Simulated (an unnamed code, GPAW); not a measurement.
## MgI2 (model structure): what the settings do to the optical spectrum

How far do the settings move the optical read-outs of MgI2 (model structure)? The cell was made here by substitution or stacking, whether or not such a phase is known. The cell is first relaxed with the unnamed code.

Calculated with GPAW 26.7.0; DFT, revPBE, plane-wave PAW (GPAW data sets), scalar-relativistic, RPA, optical limit.

### 1. Starting point

The cell holds 3 atoms: 2 I and 1 Mg. Its edges and angles: a = 4.323 Å, b = 4.323 Å, c = 30.600 Å, α = 90.0°, β = 90.0°, γ = 60.0°. All Cd replaced by Mg in a single layer of CdI2. Vacuum lies along c. The height across the vacuum is the one that the program set for its solve, not the one typed.

### 2. Relaxation

Spectra hang on bond lengths, so the cell is first brought to its minimum.

This step: DFT, revPBE, plane-wave PAW, default files, scalar-relativistic, relaxation (unnamed code).

The input, input.yaml:

```yaml
crystal:
  lattice:
    - [4.3230586217, 0.0, 0.0]
    - [2.1615293109, 3.7438785885, 0.0]
    - [0.0, 0.0, 19.42214369]
  atoms:
    - { symbol: I, position: [0.6666666667, 0.6666666667, 0.41246465] }
    - { symbol: I, position: [0.3333333333, 0.3333333333, 0.58753535] }
    - { symbol: Mg, position: [0.0, 0.0, 0.5] }
  periodic: [true, true, false]
kpoints:
  mp_grid: { grid: [6, 6, 1] }
scf:
  occupations: { method: fermi_dirac, width: 0.05 }
hamiltonian:
  xc: revpbe
output:
  forces: true
  stress: true
relax:
  f_tol: 0.02
  max_steps: 50
  cell: {}
```

The run is started by

```
dft run input.yaml --threads 1 --pin off --max-ram 4096MiB --backend cpu --events-out ev --progress --plain --runs-dir out
```

Numbers of over 12 decimals in the logs are rounded to 6 here.

What it wrote:

```text
[...]
F+E_penalty+E_count = -16967.91961226 eV   max|allowed force component| = 9.845e-5 eV/Å   (the final SCF, on the basis selected at the relaxed cell)
  cell:  # Å, volume = 482.7476 Å³
    - [4.268060, -2.8499954341027856e-11, 0]
    - [2.134030, 3.696248, 0]
    - [0, 0, 30.600497]
  atoms:
    - { symbol: I, position: [0.666667, 0.666667, 0.262560] }
    - { symbol: I, position: [0.333333, 0.333333, 0.372141] }
    - { symbol: Mg, position: [0, 0, 0.317350] }
[key lines of the parts left out:]
SCF converged after 5 iterations
Free energy (F): -16967.919612 eV
Fermi energy:    -4.599398 eV
P = ½ c Tr σ = -0.0046 N/m
```

Elapsed: 26 s, on 1 thread of Arm Neoverse V2, shared host; peak memory 0.56 GiB.

With the open boundary the program solves in a cell lengthened to 30.6 Å along the normal; volumes below are of that cell.

Relaxation path:

```csv
step,energy less that of the first step (eV),largest force component (eV/Å),volume (Å³)
1,0.0000,0.1770,495.27
2,-0.0085,0.0714,492.58
3,-0.0116,0.0086,489.10
4,-0.0131,0.0115,483.65
5,-0.0132,0.0001,482.75
6*,-0.0130,0.0001,482.75
```

Relaxation steps marked * repeat the geometry before them on a plane-wave basis chosen anew for their cell, so energy and pressure can jump there.

Forces are held to the 12 operations that the run works with; a distortion that breaks them can't arise in this run.

```
cell as run  before  after  change
      a (Å)   4.323  4.268  -1.3 %
      b (Å)   4.323  4.268  -1.3 %
```

The atoms that moved most (Å, along periodic axes as changes of fractional coordinates times the final cell, across vacuum about the mean position):

```
atom     dx     dy      dz  length
  I2  0.000  0.000  -0.024   0.024
  I1  0.000  0.000   0.024   0.024
```

The relaxed structure:

```xyz
3
Lattice="4.2681 0.0000 0.0000 2.1340 3.6962 0.0000 0.0000 0.0000 30.6005" Properties=species:S:1:pos:R:3
I     4.2681    2.4642    8.0345
I     2.1340    1.2321   11.3877
Mg    0.0000    0.0000    9.7111
```

The relaxation ends with a largest force component of 9.8e-5 eV/Å.

### 3. Ground state

The self-consistent density comes first; it also tells whether there is a gap, which decides the occupations and the need for a Drude term.

This step: DFT, revPBE, plane-wave PAW (GPAW data sets), scalar-relativistic, ground state (GPAW 26.7.0).

The cell differs from the one that the last finished run ended in (c 30.600 → 19.422 Å).

The input, gs.py:

```python
from ase import Atoms
from ase.dft.bandgap import bandgap
from gpaw import GPAW, PW, FermiDirac

atoms = Atoms(['I', 'I', 'Mg'],
              cell=[[4.268060132859, -0.000000000029, 0.000000000000],
                    [2.134030066455, 3.696248499921, 0.000000000000],
                    [0.000000000000, 0.000000000000, 19.422143690000]],
              scaled_positions=[[0.666666666667, 0.666666666667, 0.413674923100],
                                [0.333333333333, 0.333333333333, 0.586325076900],
                                [0.000000000000, 0.000000000000, 0.500000000000]],
              pbc=[True, True, False])
atoms.calc = GPAW(mode=PW(500), xc='revPBE', kpts={'size': (6, 6, 1), 'gamma': True},
                  occupations=FermiDirac(0.05), maxiter=150, txt='gs.txt')
print('energy (eV)', atoms.get_potential_energy())
print('Fermi level (eV)', atoms.calc.get_fermi_level())
print('valence electrons', atoms.calc.get_number_of_electrons())
print('gap (eV)', bandgap(atoms.calc, output=None)[0])
print('direct gap (eV)', bandgap(atoms.calc, direct=True, output=None)[0])
atoms.calc.write('gs.gpw')
```

The run is started by

```
OMP_NUM_THREADS=1 python gs.py
```

What it wrote:

```text
__  _  _
 | _ |_)|_||  |
 |__||  | ||/\| - 26.7.0

Versions:
  Python: 3.12.14
  ASE:    3.29.0
  Numpy:  2.5.5
  Scipy:  1.18.1
  Libxc:  7.0.0

Input parameters:
  mode=PW(ecut=500.0),
  kpts=MonkhorstPack(size=(6, 6, 1), gamma=True),
  maxiter=150,
  occupations=Occupations(name='fermi-dirac', width=0.05, fixmagmom=False),
  xc=XC(name='revPBE')

Diagonalizing LCAO Hamiltonian
Converting LCAO to pw mode

[...]
|         14 |         3.184 |     0.000 |
|         15 |         3.196 |     0.000 |

Gap: 3.775 eV
Transition (v -> c):
  (s=0, k=0, n=11, [0.00, 0.00, 0.00]) -> (s=0, k=6, n=12, [0.50, 0.50, 0.00])
Direct/indirect transitions are different
Direct gap: 4.025 eV
Transition at: (s=0, k=0, n=11, [0.00, 0.00, 0.00])
vacuum-level: 2.945  # V

--- standard output ---
energy (eV) -7.232086
Fermi level (eV) -1.317271
valence electrons 24.0
gap (eV) 3.774918
direct gap (eV) 4.024605
[key lines of the parts left out:]
Converged in 17 steps
Free energy:      -7.232086
dipole moment: (-9.159943, -5.288495, 0.000169)  # |e|*Ang
```

This step gave:

- energy: -7.232 eV
- Fermi energy: -1.317 eV
- gap on the k-mesh: 3.775 eV
- direct gap on the mesh: 4.025 eV
- electrons: 24

There is a gap, 3.77 eV on this mesh (points off the mesh can give less), so no carriers' term is needed.

### 4. Bands for the response

The response needs many more empty bands than the density does.

This step: DFT, revPBE, plane-wave PAW (GPAW data sets), scalar-relativistic, bands at fixed density (GPAW 26.7.0).

The input, nscf.py:

```python
from ase.dft.bandgap import bandgap
from gpaw import GPAW, FermiDirac

calc = GPAW('gs.gpw').fixed_density(kpts={'size': (18, 18, 1), 'gamma': True}, nbands=63, convergence={'bands': 57},
                                    occupations=FermiDirac(0.001), txt='nscf.txt')
print('gap (eV)', bandgap(calc, output=None)[0])
print('direct gap (eV)', bandgap(calc, direct=True, output=None)[0])
print('top band over the Fermi level (eV)', min(calc.get_eigenvalues(kpt=k)[56] for k in range(len(calc.get_ibz_k_points()))) - calc.get_fermi_level())
calc.write('full.gpw', mode='all')
```

The run is started by

```
OMP_NUM_THREADS=1 python nscf.py
```

What it wrote:

```text
Diagonalizing LCAO Hamiltonian
Converting LCAO to pw mode
convergence criteria:
- Maximum integral of absolute [eigenst]ate change: 4e-08 eV^2 / valence electron
maximum number of iterations: 150

SCF iterations
|iter     |      energy | eigst |  dens |
|iter:   1||             | +3.72 |       |
|iter:   2||             | +2.50 |       |
|iter:   3||             | +1.78 |       |
[...]
|iter:  14||             | -6.42 |       |
|iter:  15||             | -6.97 |       |
|iter:  16||             | -7.53c|       |
SCF steps: 16
  __  _  _
 | _ |_)|_||  |
 |__||  | ||/\| - 26.7.0

Versions:
  Python: 3.12.14
  ASE:    3.29.0
  Numpy:  2.5.5
  Scipy:  1.18.1
  Libxc:  7.0.0

Input parameters:
  mode=PW(ecut=500.0),
  convergence={'bands': 57},
  gpts=array([ 24,  24, 105]),
  kpts=MonkhorstPack(size=(18, 18, 1), gamma=True),
  maxiter=150,
  nbands=63,
  occupations=Occupations(name='fermi-dirac', width=0.001, fixmagmom=False),
  parallel={},
  xc=XC(name='revPBE')

--- standard output ---
gap (eV) 3.774918
direct gap (eV) 4.024605
top band over the Fermi level (eV) 15.839310
```

### 5. Dielectric function, RPA

Local fields let the induced charge screen the field inside the cell, which as a rule lowers ε, most along directions where the density is uneven.

This step: DFT, revPBE, plane-wave PAW (GPAW data sets), scalar-relativistic, RPA, optical limit (GPAW 26.7.0).

The input, df.py:

```python
from gpaw.response.df import DielectricFunction

df = DielectricFunction('full.gpw', frequencies={'type': 'nonlinear', 'domega0': 0.03, 'omega2': 8},
                        ecut=80,
                        eta=0.2,
                        nbands=57,
                        truncation='2D',
                        txt='df.txt')
for direction in ['x', 'z']:
    df.get_polarizability(xc='RPA', direction=direction, filename=f'df_{direction}.csv')
```

The run is started by

```
OMP_NUM_THREADS=1 python df.py
```

What it wrote:

```text
Using integrator: PointIntegrator
NonLinearFrequencyDescriptor(from 0.000 to 96.040 eV, 537 points)
Nonperiodic BCs:  [False False  True]
Using integrator: PointIntegrator
NonLinearFrequencyDescriptor(from 0.000 to 96.040 eV, 537 points)
Nonperiodic BCs:  [False False  True]

Calculating chi0 body with:
    Ground state adapter containing:
    Number of spins: 1
    Number of kpoints: 324
    Number of irreducible kpoints: 37
    Number of completely occupied states: 12
    Number of partially occupied states: 12

    Linear response parametrization:
    q_c: [0.0, 0.0, 0.0]
[...]
Calculating chi0 optical extensions with:
    Ground state adapter containing:
    Number of spins: 1
    Number of kpoints: 324
    Number of irreducible kpoints: 37
    Number of completely occupied states: 12
    Number of partially occupied states: 12

    Linear response parametrization:
    Number of frequency points: 537
    Planewave cutoff: 80.0
    Number of bands: 57
    Number of planewaves: 491
    Broadening (eta): 0.2
Integrating chi0 head and wings.

Symmetries of q_c:
    Direct symmetries (Uq -> q): 12
    Indirect symmetries (TUq -> q): 0
In total 12 allowed symmetries.

37 groups of equivalent kpoints. 88.580247% reduction.

Integral kind: spectral function wings
```

Read-outs, printed or worked out from the files:

- static polarisability along x: 1.525 Å
- strongest absorbance peak: 8.386 eV
- peak absorbance: 11.51 %

Values under the direct gap are tails of Lorentzian lines. Table of absorbance of the free sheet, E ∥ x by photon energy; read off at these points:

| photon energy (eV) | absorbance of the free sheet, E ∥ x (%) |
| --- | --- |
| 0.00 | 0 |
| 0.50 | 0.00224 |
| 1.00 | 0.00939 |
| 1.50 | 0.0229 |
| 2.00 | 0.0461 |
| 2.50 | 0.0863 |
| 3.00 | 0.163 |
| 3.50 | 0.350 |
| 4.00 | 1.30 |
| 4.50 | 2.87 |
| 5.00 | 6.22 |
| 5.50 | 7.67 |
| 6.00 | 10.8 |
| 6.07 | 11.0 |
| 6.50 | 10.2 |
| 7.00 | 9.90 |
| 7.50 | 11.3 |
| 8.00 | 11.2 |
| 8.39 | 11.5 |
| 8.50 | 11.4 |
| 9.00 | 8.41 |
| 9.50 | 6.37 |
| 10.00 | 6.44 |
| 10.50 | 6.31 |
| 11.00 | 6.32 |
| 11.50 | 5.80 |
| 12.00 | 4.80 |
| 12.50 | 4.58 |
| 13.00 | 4.16 |
| 13.50 | 3.49 |
| 14.00 | 3.31 |
| 14.50 | 3.36 |
| 15.00 | 3.47 |
| 15.50 | 3.27 |

The absorbance of the free sheet, E ∥ x has its highest peak at 8.39 eV. 

### 6. Broadening, 0.02 eV

Only the lines' width or shape changes, not the transitions.

Edit df.py of step 5 so:

```diff
@@ -4,3 +4,3 @@
                         ecut=80,
-                        eta=0.2,
+                        eta=0.02,
                         nbands=57,
@@ -8,3 +8,3 @@
                         txt='df.txt')
-for direction in ['x', 'z']:
+for direction in ['x']:
     df.get_polarizability(xc='RPA', direction=direction, filename=f'df_{direction}.csv')
```

The run is started by

```
OMP_NUM_THREADS=1 python df.py
```

What it wrote:

```text
Using integrator: PointIntegrator
NonLinearFrequencyDescriptor(from 0.000 to 96.040 eV, 537 points)
Nonperiodic BCs:  [False False  True]
Using integrator: PointIntegrator
NonLinearFrequencyDescriptor(from 0.000 to 96.040 eV, 537 points)
Nonperiodic BCs:  [False False  True]

Calculating chi0 body with:
    Ground state adapter containing:
    Number of spins: 1
    Number of kpoints: 324
    Number of irreducible kpoints: 37
    Number of completely occupied states: 12
    Number of partially occupied states: 12

    Linear response parametrization:
    q_c: [0.0, 0.0, 0.0]
[...]
Calculating chi0 optical extensions with:
    Ground state adapter containing:
    Number of spins: 1
    Number of kpoints: 324
    Number of irreducible kpoints: 37
    Number of completely occupied states: 12
    Number of partially occupied states: 12

    Linear response parametrization:
    Number of frequency points: 537
    Planewave cutoff: 80.0
    Number of bands: 57
    Number of planewaves: 491
    Broadening (eta): 0.02
Integrating chi0 head and wings.

Symmetries of q_c:
    Direct symmetries (Uq -> q): 12
    Indirect symmetries (TUq -> q): 0
In total 12 allowed symmetries.

37 groups of equivalent kpoints. 88.580247% reduction.

Integral kind: spectral function wings
```

Numbers from this step:

```
static polarisability along x : 1.526 Å
```

The sum runs over mesh points 0.09 Å⁻¹ apart with no interpolation, so peaks are partly noise of the mesh and static values carry its error.

The absorbance of the free sheet has structure finer than the step of the table below, so its rows give means over 0.5 eV, whole bins alone (the curve runs from 0 to 15.8 eV). Peaks (eV: height): base run 8.39: 11.5; broadening, 0.02 eV 5.27: 11.8, 5.97: 15.6, 6.55: 13.0, 6.82: 11.8, 7.44: 15.3, 8.03: 13.3, 8.45: 13.8.

The runs together. The absorbance of the free sheet by photon energy; means over each step:

| photon energy (eV) | base run (%) | broadening, 0.02 eV (%) |
| --- | --- | --- |
| 0.5 | 0.00245 | 2.5e-4 |
| 1.0 | 0.00966 | 9.7e-4 |
| 1.5 | 0.0233 | 0.00234 |
| 2.0 | 0.0468 | 0.00470 |
| 2.5 | 0.0877 | 0.00884 |
| 3.0 | 0.167 | 0.0169 |
| 3.5 | 0.372 | 0.0393 |
| 4.0 | 1.34 | 1.09 |
| 4.5 | 3.02 | 2.61 |
| 5.0 | 6.14 | 6.92 |
| 5.5 | 7.83 | 7.80 |
| 6.0 | 10.2 | 12.0 |
| 6.5 | 10.1 | 10.1 |
| 7.0 | 10.1 | 9.95 |
| 7.5 | 11.2 | 12.2 |
| 8.0 | 11.2 | 11.6 |
| 8.5 | 11.1 | 12.3 |
| 9.0 | 8.42 | 8.20 |
| 9.5 | 6.42 | 5.56 |
| 10.0 | 6.37 | 6.45 |
| 10.5 | 6.34 | 6.18 |
| 11.0 | 6.37 | 6.46 |
| 11.5 | 5.78 | 5.94 |
| 12.0 | 4.87 | 4.56 |
| 12.5 | 4.53 | 4.45 |
| 13.0 | 4.13 | 4.11 |
| 13.5 | 3.53 | 3.18 |
| 14.0 | 3.32 | 3.13 |
| 14.5 | 3.37 | 3.22 |
| 15.0 | 3.43 | 3.46 |
| 15.5 | 3.27 | 3.15 |

The static polarisability hardly moves (1.525 to 1.526 Å).

[end of part 1 of 2]

[Machine, clock and banner lines and Python warnings are left out of the logs.]

[Logs are printed without paths, hosts, clocks, repeated set-up lines and the standing remarks that a program may print on its own settings, such as how far it seeks lower states.]

[Hosts, paths, dates, database ids (printed as entryN), source tags and the programs' standing remarks are cut or masked in the printed files.]
